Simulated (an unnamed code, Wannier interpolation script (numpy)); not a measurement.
# LaAg: spin Hall conductivity from Wannier functions

How well does LaAg turn a charge current into a spin current?

Method: PBEsol, plane waves, spinors with spin–orbit coupling; Wannier interpolation on the unnamed code's states.

## Step 1: Starting point

The structure is tetragonal, space group P4/mmm (No. 123). The conventional cell has a = 3.808 Å, b = 3.808 Å, c = 3.818 Å, α = 90.00°, β = 90.00°, γ = 90.00°. La has 8 Ag at 3.30 Å nearest. Ag has 8 La at 3.30 Å nearest. Farther neighbours are not listed.

The cell is taken from the Materials Project. The cell comes from a database of computed structures and need not be a phase that has been made.

## Step 2: The state with spin–orbit coupling

A spin Hall current needs spin–orbit coupling here, so the states are spinors from the start. The run fixes the density and the energy scale for the windows of the Wannier step. A path through the zone is solved too, as a test for the model.

Contents of input.yaml:

```yaml
crystal:
  lattice:
    - [3.80798897, 0.0, 0.0]
    - [0.0, 3.80798897, 0.0]
    - [0.0, 0.0, 3.81828074]
  atoms:
    - { symbol: La, position: [0.5, 0.5, 0.5] }
    - { symbol: Ag, position: [0.0, 0.0, 0.0] }
kpoints:
  mp_grid: { grid: [6, 6, 6] }
  band_path:
    path:
      - [0.0, 0.0, 0.0]
      - [0.0, 0.5, 0.0]
      - [0.5, 0.5, 0.0]
      - [0.0, 0.0, 0.0]
      - [0.0, 0.0, 0.5]
      - [0.0, 0.5, 0.5]
    npoints: 15
scf:
  occupations: { method: fermi_dirac, width: 0.05 }
  n_extra_bands: 38
  max_iter: 120
hamiltonian:
  xc: pbesol
magnetization:
  noncollinear: true
  spin_orbit: true
output:
  write_bands: true
  eigenvalues: true
checkpoint:
  write: ck
```

The run is started by

```console
$ dft run input.yaml --threads 4 --pin off --max-ram 9216MiB --backend cpu --events-out ev --progress --plain --runs-dir out
```

Numbers of over 12 decimals in the logs are rounded to 6 here.

The program printed:

```text
scf.n_extra_bands = 38 over 30 filled bands (N_el = 30.0): the run solves 68 bands
Engine: dft, aarch64-unknown-linux-gnu
Pseudopotentials: kind: paw_fr
Pseudopotential: La, paw_fr, valence charge 11, recommended cutoff 420 eV (normal), La.paw#standard-fr
Pseudopotential: Ag, paw_fr, valence charge 19, recommended cutoff 420 eV (normal), Ag.paw#standard-fr
Functional definition: PBEsol
  exchange = pbesol_x
  correlation = pbesol_c
non-collinear run that drives no moment, with spin-orbit: no starting moment large enough to seed its density (crystal.atoms[].spin), no starting occupations that ask for one, no magnetisation constraint and no magnetic field, so the semilocal B_xc is pinned to zero
Crystal: 2 atoms, lattice volume = 55.368 Å³
Basis set: ecut = 420 eV, 1045 PW (Γ)
Bands: 68, of which v1, the nominal top of the filled ones, is band 30 counted from 1 (29 counted from 0)
Symmetry: 16 space group operations + 16 with time reversal
Magnetic group: BNS 123.340 (UNI 1000), of the structure as read, at distance tolerance 3.8e-5 Å
k-points: 40 of 216
Projection manifold: j_resolved (fully-relativistic pseudo-atomic orbitals)
Non-local potential: La, projectors of the file, l = 0: 3, l = 1: 4, l = 2: 4, l = 3: 6
Non-local potential: Ag, projectors of the file, l = 0: 3, l = 1: 4, l = 2: 4, l = 3: 2
PAW form: soft (Blöchl's): semilocal exchange-correlation on the pseudo side does not see the compensation charge
PAW frozen core: La, regenerated for the run's functional, and the local potential with it (the file was generated under x = pbe(κ = 0.804, μ = 0.219515), c = pbe(β = 0.066725))
PAW frozen core: Ag, regenerated for the run's functional, and the local potential with it (the file was generated under x = pbe(κ = 0.804, μ = 0.219515), c = pbe(β = 0.066725))
PAW one-centre angular grid: La, 590 points (default); XC on 64 Gauss nodes
PAW one-centre angular grid: Ag, 590 points (default); XC on 96 Gauss nodes
Initial density: superposition of atomic densities (chi_scale 0.1, normalization cell, long waves kept (reshape's long-wave potential 0.00 eV rms))
Initial wavefunctions: pseudopotential atomic-orbital guess
Functional: x = pbesol(κ = 0.804, μ = 0.123457), c = pbesol(β = 0.046)
SCF iter   1: F=—  HF=-13696.435875 eV  |F-HF|=—  |Δ(HF+E_count)|=         —  Δρ=2.41e-1  dr2=5.47e1  dr2_m=0.00e0 (ungated)  ethr=3.10e-3  |M|=0.00e0 ∫|m|=0.00e0 μB  |m|>n=0.0e0 m-floor=0.0e0 τ_xc=0.0e0  β_m=0.30  ⟨swp⟩=6.0  Hψ=6518  notcnv=0  defer=438
preconditioner: auto → Kerker (q_TF=auto, 2.463 Å⁻¹)  [metal: Δε(μ)=0.033 eV  Ē_g=11.815 eV  σ=0.050 eV  W_gap=0.17  n_scr=18 (ndim 8)  ℏωp=22.3 eV  f_vac=0.000  D(μ)=5.55/eV (n_scr^D=80)]
spin=Noncollinear: Kerker preconditioning applied to the charge; magnetization (m_x, m_y, m_z) channels mix plain (no charge-response kernel on spin).
SCF iter   2: F=—  HF=-13691.566357 eV  |F-HF|=—  |Δ(HF+E_count)|=    4.87e0  Δρ=3.52e-2  dr2=4.05e-1  dr2_m=0.00e0 (ungated)  ethr=3.10e-3  |M|=0.00e0 ∫|m|=0.00e0 μB  |m|>n=0.0e0 m-floor=0.0e0 τ_xc=0.0e0  β_m=0.30  ⟨swp⟩=3.0  Hψ=2765  notcnv=0  defer=612
preconditioner: auto → Resta (q_TF=auto, 2.463 Å⁻¹)  ε∞=3.8  [insulator: Δε(μ)=0.154 eV  Ē_g=13.439 eV  σ=0.050 eV  W_gap=0.65  n_scr=18 (ndim 8)  ℏωp=22.3 eV  f_vac=0.000  D(μ)=1.22/eV (n_scr^D=6)  ε∞_Penn≈3.8]
spin=Noncollinear: Resta preconditioning applied to the charge; magnetization (m_x, m_y, m_z) channels mix plain (no charge-response kernel on spin).
SCF iter   3: F=—  HF=-13691.501417 eV  |F-HF|=—  |Δ(HF+E_count)|=   6.49e-2  Δρ=2.47e-2  dr2=1.86e-1  dr2_m=0.00e0 (ungated)  ethr=1.35e-3  |M|=0.00e0 ∫|m|=0.00e0 μB  |m|>n=0.0e0 m-floor=0.0e0 τ_xc=0.0e0  β_m=0.62  ⟨swp⟩=2.0  Hψ=1774  notcnv=0  defer=1060
SCF iter   4: F=—  HF=-13691.470527 eV  |F-HF|=—  |Δ(HF+E_count)|=   3.09e-2  Δρ=2.46e-3  dr2=2.04e-3  dr2_m=0.00e0 (ungated)  ethr=6.19e-4  |M|=0.00e0 ∫|m|=0.00e0 μB  |m|>n=0.0e0 m-floor=0.0e0 τ_xc=0.0e0  β_m=0.81  ⟨swp⟩=3.4  Hψ=2304  notcnv=0  defer=1072
SCF iter   5: F=—  HF=-13691.471494 eV  |F-HF|=—  |Δ(HF+E_count)|=   9.66e-4  Δρ=5.21e-4  dr2=2.98e-4  dr2_m=0.00e0 (ungated)  ethr=6.81e-6  |M|=0.00e0 ∫|m|=0.00e0 μB  |m|>n=0.0e0 m-floor=0.0e0 τ_xc=0.0e0  β_m=0.85  ⟨swp⟩=2.4  Hψ=1893  notcnv=0  defer=1066
SCF iter   6: F=—  HF=-13691.471465 eV  |F-HF|=—  |Δ(HF+E_count)|=   2.89e-5  Δρ=3.76e-4  dr2=1.16e-4  dr2_m=0.00e0 (ungated)  ethr=9.94e-7  |M|=0.00e0 ∫|m|=0.00e0 μB  |m|>n=0.0e0 m-floor=0.0e0 τ_xc=0.0e0  β_m=0.86  ⟨swp⟩=2.5  Hψ=1301  notcnv=0  defer=1066
SCF iter   7: F=—  HF=-13691.471448 eV  |F-HF|=—  |Δ(HF+E_count)|=   1.71e-5  Δρ=1.21e-4  dr2=1.79e-5  dr2_m=0.00e0 (ungated)  ethr=3.86e-7  |M|=0.00e0 ∫|m|=0.00e0 μB  |m|>n=0.0e0 m-floor=0.0e0 τ_xc=0.0e0  β_m=0.89  ⟨swp⟩=2.0  Hψ=1022  notcnv=0  defer=1066
SCF iter   8: F=—  HF=-13691.471436 eV  |F-HF|=—  |Δ(HF+E_count)|=   1.15e-5  Δρ=3.86e-5  dr2=1.64e-6  dr2_m=0.00e0 (ungated)  ethr=5.98e-8  |M|=0.00e0 ∫|m|=0.00e0 μB  |m|>n=0.0e0 m-floor=0.0e0 τ_xc=0.0e0  β_m=0.94  ⟨swp⟩=1.9  Hψ=1227  notcnv=0  defer=1066
SCF iter   9: F=—  HF=-13691.471436 eV  |F-HF|=—  |Δ(HF+E_count)|=   3.58e-7  Δρ=1.11e-5  dr2=1.30e-7  dr2_m=0.00e0 (ungated)  ethr=5.45e-9  |M|=0.00e0 ∫|m|=0.00e0 μB  |m|>n=0.0e0 m-floor=0.0e0 τ_xc=0.0e0  β_m=0.97  ⟨swp⟩=2.0  Hψ=1216  notcnv=0  defer=1066
SCF iter  10: F=-13691.471436 eV  HF=-13691.471436 eV  |F-HF|=2.35e-10  |Δ(HF+E_count)|=   3.24e-8  Δρ=6.81e-7  dr2=3.08e-10  dr2_m=0.00e0 (ungated)  ethr=3.33e-10  |M|=0.00e0 ∫|m|=0.00e0 μB  |m|>n=0.0e0 m-floor=0.0e0 τ_xc=0.0e0  ⟨swp⟩=10.7  Hψ=7396  notcnv=0
SCF 1 converged in 10 iterations: F = -13691.471436 eV  dr2 = 3.08e-10
  greatest PAW one-centre occupation: 1.001 electrons in one spin orbital (limit 2), on the Ag atom at site 1 (counted from 0), in its partial waves of l = 0
NSCF: frozen V_eff on 76 k-points
SCF converged after 10 iterations
Magnetization: |M| = 0.0000 μB,  M = (+0.0000, +0.0000, +0.0000) μB
Absolute magnetization: 0.0000 μB (∫|m|)
  site 0: m = (+0.0000, +0.0000, +0.0000) μB, |m| = 0.0000 μB  (R = 1.36 Å)
  site 1: m = (+0.0000, +0.0000, +0.0000) μB, |m| = 0.0000 μB  (R = 1.36 Å)
Free energy (F): -13691.471436 eV
Harris-Foulkes:  -13691.471436 eV  (|F-HF|=2.35e-10)
Internal energy: -13691.457778 eV  (E = F + TS)
E sigma→0 (E₀):  -13691.464607 eV
Entropy (-TS):   -0.013658 eV (-6.829 meV/atom)
Fermi energy:    12.671925 eV
--- Per-component energies (eV) ---
  E_band       = -358.696748
  E_kinetic    = 718.149464
  E_local      = -3361.749245  (includes V_loc(G=0)·N_el)
  E_nonlocal   = 176.249764
  E_hartree    = 1482.146671
  E_xc         = -321.470800
  E_vxc        = -380.809069  (∫ρ·V_xc dr)
  E_paw        = -9168.691024  (= ΣΔE_a)
  E_vpaw       = -474.832490  (= ΣTr[D̂ρ^β])
  E_aug_tail   = 0.000284  (compensation charges beyond the density's cutoff)
  E_ewald      = -3216.588179
  E_core_change = 0.495286  (= ΣΔE_core)
  E_smearing   = -0.013658  (= −TS)
  E_closure    = -0.000000  (closes the sum)
  Σ components = -13691.471436   (vs F -13691.471436, Δ=0.00e0)
--- Band table (eV; the first three rows and the last of 40) ---
  k-point 0: bands = [... 26 lower, 8.3821, 8.3821, 12.8817, 12.8817, 12.8912, 12.8912, 14.1023, 14.1023, ... 34 higher]
  k-point 1: bands = [... 26 lower, 8.3836, 8.3836, 12.8163, 12.8163, 13.0365, 13.0365, 14.0202, 14.0202, ... 34 higher]
  k-point 2: bands = [... 26 lower, 9.0905, 9.0905, 12.3706, 12.3706, 12.6752, 12.6752, 14.0267, 14.0267, ... 34 higher]
  k-point 39: bands = [... 26 lower, 11.0054, 11.0054, 11.1022, 11.1022, 11.1089, 11.1089, 12.7820, 12.7820, ... 34 higher]
```

Elapsed: 21 s, on 4 threads of Arm Neoverse V1, shared host; peak memory 0.73 GiB; 79 s of CPU time.

Numbers from this step:

```
Fermi energy : 12.67 eV
```

The run, held to time reversal, converged; its Fermi energy lies at 12.67 eV on this program's zero.

## Step 3: Overlaps and projections

Hall sums need up to millions of k-points, far too many to solve directly. Wannier functions carry the Hamiltonian from a coarse mesh to any point. States in the frozen window are kept exactly on the mesh, and the wide outer window gives the s and p orbitals states to project on.

Trial orbitals: La 6s, La 6p, La 5d, La 4f, Ag 5s, Ag 5p and Ag 4d (50 spinor functions). The windows are counted from the Fermi energy of the run before: outer to 27.2 eV above it, frozen to 3.0 eV.

input.yaml, the sections that differ from step 2:

```yaml
kpoints:
  mp_grid: { grid: [6, 6, 6] }
checkpoint:
  read: ck
output:
  wannier:
    kmesh: [4, 4, 4]
    projections:
      - { species: La, l: s, shell: 6 }
      - { species: La, l: p, shell: 6 }
      - { species: La, l: d, shell: 5 }
      - { species: La, l: f, shell: 4 }
      - { species: Ag, l: s, shell: 5 }
      - { species: Ag, l: p, shell: 5 }
      - { species: Ag, l: d, shell: 4 }
    seedname: w
    disentanglement: { window: [7.29, 39.86], frozen_window: [7.29, 15.67] }
# crystal, scf, hamiltonian, magnetization: as in step 2
```

The program printed:

```text
La: projections on atomic orbitals take those of the free atom [Kr 4d10] 4f0 5s2 5p6 5d1 6s2, of charge +0.00 (hamiltonian.pseudopotentials.projection_atoms); the dataset's partial waves leave at most 8.5e-6 of an orbital's norm unspanned inside its sphere
La: the file doesn't list 6p, so it is added from the neutral free atom; the dataset's partial waves leave at most 4.4e-4 of an orbital's norm unspanned inside its sphere
Ag: the file doesn't list 5p, so it is added from the neutral free atom; the dataset's partial waves leave at most 1.1e-2 of an orbital's norm unspanned inside its sphere
[...]
Crystal: 2 atoms, lattice volume = 55.368 Å³
Basis set: ecut = 420 eV, 1045 PW (Γ)
Bands: 68, of which v1, the nominal top of the filled ones, is band 30 counted from 1 (29 counted from 0)
Symmetry: 16 space group operations + 16 with time reversal
[...]
k-points: 40 of 216
Projection manifold: j_resolved (fully-relativistic pseudo-atomic orbitals)
[...]
Stability of the state it starts from, as read at its close in the noncollinear treatment: not read negative (Ritz values of 1 − χ₀K, real part plus size of imaginary part, from 0.95 to 0.98, by its mixing steps under the symmetry group of the SCF that read it)
[...]
iter 1 solved again at ethr=1.02e-7 eV; its pass at ethr=3.10e-3 eV (dr2=3.05e-5 eV) is discarded
SCF iter   1: F=—  HF=-13691.471436 eV  |F-HF|=—  |Δ(HF+E_count)|=         —  Δρ=7.42e-7  dr2=3.44e-10  dr2_m=0.00e0 (ungated)  ethr=1.02e-7  |M|=0.00e0 ∫|m|=0.00e0 μB  |m|>n=0.0e0 m-floor=0.0e0 τ_xc=0.0e0  β_m=0.30  ⟨swp⟩=5.9  Hψ=10945  notcnv=0  defer=4
eigensolver tolerance schedule: the retry pair's looser diagonalisation over-reported the residual by 88779.00 of it (diagonalisation noise at an unbounded share of the residual, at the tolerance the schedule requests for it); recorded, not acted on — ethr = c·dr2/N_el stays at c = 1.0e-1
[...]
SCF iter   2: F=-13691.471436 eV  HF=-13691.471436 eV  |F-HF|=8.73e-11  |Δ(HF+E_count)|=   1.72e-7  Δρ=4.06e-7  dr2=1.27e-10  dr2_m=0.00e0 (ungated)  ethr=1.15e-12  |M|=0.00e0 ∫|m|=0.00e0 μB  |m|>n=0.0e0 m-floor=0.0e0 τ_xc=0.0e0  ⟨swp⟩=8.9  Hψ=5559  notcnv=0
SCF 1 converged in 2 iterations: F = -13691.471436 eV  dr2 = 1.27e-10
[...]
NSCF: frozen V_eff on 21 k-points
WARN: eigensolver did not converge (k=20): 2 band(s) unlocked after 20 sweeps at ethr=3.94e-12 eV (storage-precision floor; scheduled 1.00e-12 eV) (lowest unlocked band 66, counted from 0; max residual 8.69e-4 eV among the unlocked bands, 8.69e-4 eV over every band; other slots of this pass that fall short are told together in one closing line; warning suppressed until the next SCF loop or pass starts)
the Wannier pass solved 21 of the 64 points of its mesh, and has the states at the others by symmetry: states obtained by the crystal's operations at points that were solved too leave a residual of 6.07e-13 eV (read by the count's bands and the next), within 1.11e-5 eV
[...]
SCF converged after 2 iterations
Magnetization: |M| = 0.0000 μB,  M = (+0.0000, +0.0000, +0.0000) μB
Absolute magnetization: 0.0000 μB (∫|m|)
  site 0: m = (+0.0000, +0.0000, +0.0000) μB, |m| = 0.0000 μB  (R = 1.36 Å)
  site 1: m = (+0.0000, +0.0000, +0.0000) μB, |m| = 0.0000 μB  (R = 1.36 Å)
Free energy (F): -13691.471436 eV
[...]
Internal energy: -13691.457778 eV  (E = F + TS)
E sigma→0 (E₀):  -13691.464607 eV
Entropy (-TS):   -0.013658 eV (-6.829 meV/atom)
Fermi energy:    12.671925 eV
[...]
--- Band table (eV; the first three rows and the last of 40) ---
  k-point 0: bands = [... 26 lower, 8.3821, 8.3821, 12.8817, 12.8817, 12.8912, 12.8912, 14.1023, 14.1023, ... 34 higher]
  k-point 1: bands = [... 26 lower, 8.3836, 8.3836, 12.8163, 12.8163, 13.0365, 13.0365, 14.0202, 14.0202, ... 34 higher]
  k-point 2: bands = [... 26 lower, 9.0905, 9.0905, 12.3706, 12.3706, 12.6752, 12.6752, 14.0267, 14.0267, ... 34 higher]
  k-point 39: bands = [... 26 lower, 11.0054, 11.0054, 11.1022, 11.1022, 11.1089, 11.1089, 12.7820, 12.7820, ... 34 higher]
```

It took 28 s on 4 threads; peak memory 0.77 GiB; 98 s of CPU time.

The run warns that some states missed the solver's threshold; the test on the path below shows whether that reached the model.

The run wrote the overlaps, projections and energies for the next step.

(Continued in part 2 of 2.)

[Logs and program files are shortened in this print: banners, set-up blocks, solver, clock and traceback lines can be left out without a mark of their own.]

[Logs are printed without paths, hosts, clocks, repeated set-up lines and the standing remarks that a program may print on its own settings, such as how far it seeks lower states.]

[Hosts, paths, dates, database ids (printed as entryN), source tags and the programs' standing remarks are cut or masked in the printed files.]

[Where a cell is said to come from a database of computed structures, the database is the Materials Project.]

[Lattice constants of own cells that a recipe calls measured were typed without a cited source.]
